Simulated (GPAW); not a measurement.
An input for GPAW 26.7.0 (GeSe):

```python
import json
import numpy as np
from gpaw.mpi import world
from ase import Atoms
from gpaw import GPAW, PW, FermiDirac

atoms = Atoms(['Ge', 'Ge', 'Se', 'Se'],
    cell=[[3.8200000000, 0.0000000000, 0.0000000000],
      [0.0000000000, 4.3800000000, 0.0000000000],
      [0.0000000000, 0.0000000000, 13.8000000000]],
    scaled_positions=[[0.7500000000, 0.6060000000, 0.3991369565],
      [0.2500000000, 0.1060000000, 0.6008630435],
      [0.7500000000, 0.4970000000, 0.5797521739],
      [0.2500000000, 0.9970000000, 0.4202478261]],
    pbc=(True, True, False))
calc = GPAW(mode=PW(450),
    xc='LDA',
    kpts={'size': (10, 8, 1), 'gamma': True},
    occupations=FermiDirac(0.001),
    nbands=-8,
    convergence={'density': 1e-6, 'bands': -3},
    maxiter=100,
    txt='gs.txt')
atoms.calc = calc
res = {'energy': atoms.get_potential_energy(), 'forces': atoms.get_forces(), 'stress': atoms.get_stress()}
kpts = calc.get_ibz_k_points()
res['kpts'] = kpts
res['eigenvalues'] = [calc.get_eigenvalues(kpt=k) for k in range(len(kpts))]
res['n_electrons'] = calc.get_number_of_electrons()
calc.write('gs.gpw')

if world.rank == 0:
    with open('result.json', 'w') as f:
        json.dump(res, f, default=lambda x: x.tolist())
```

The database entry behind the starting cell differs from later determinations by our own check (about 0.3 % short), so it need not match the best structure at ambient conditions.

```sh
mpirun -n 4 gpaw python run.py
```

Q: Estimate wall time and host memory on 4 MPI ranks of Arm Neoverse V2, shared host.

It took 17 s; on shared hardware allow 8.4 s to 34 s. Peak host memory was 0.84 GiB.

[Paths, hosts, dates, memory and timing lines, banners, echoed tables and standing remarks are left out of the program output.]

[Logs are printed without paths, hosts, clocks, repeated set-up lines and the standing remarks that a program may print on its own settings, such as how far it seeks lower states.]

[Runs of the session that timed out or met a known fault of the program may be left out.]

[Hosts, paths, dates, database ids (printed as entryN), source tags and the programs' standing remarks are cut or masked in the printed files.]
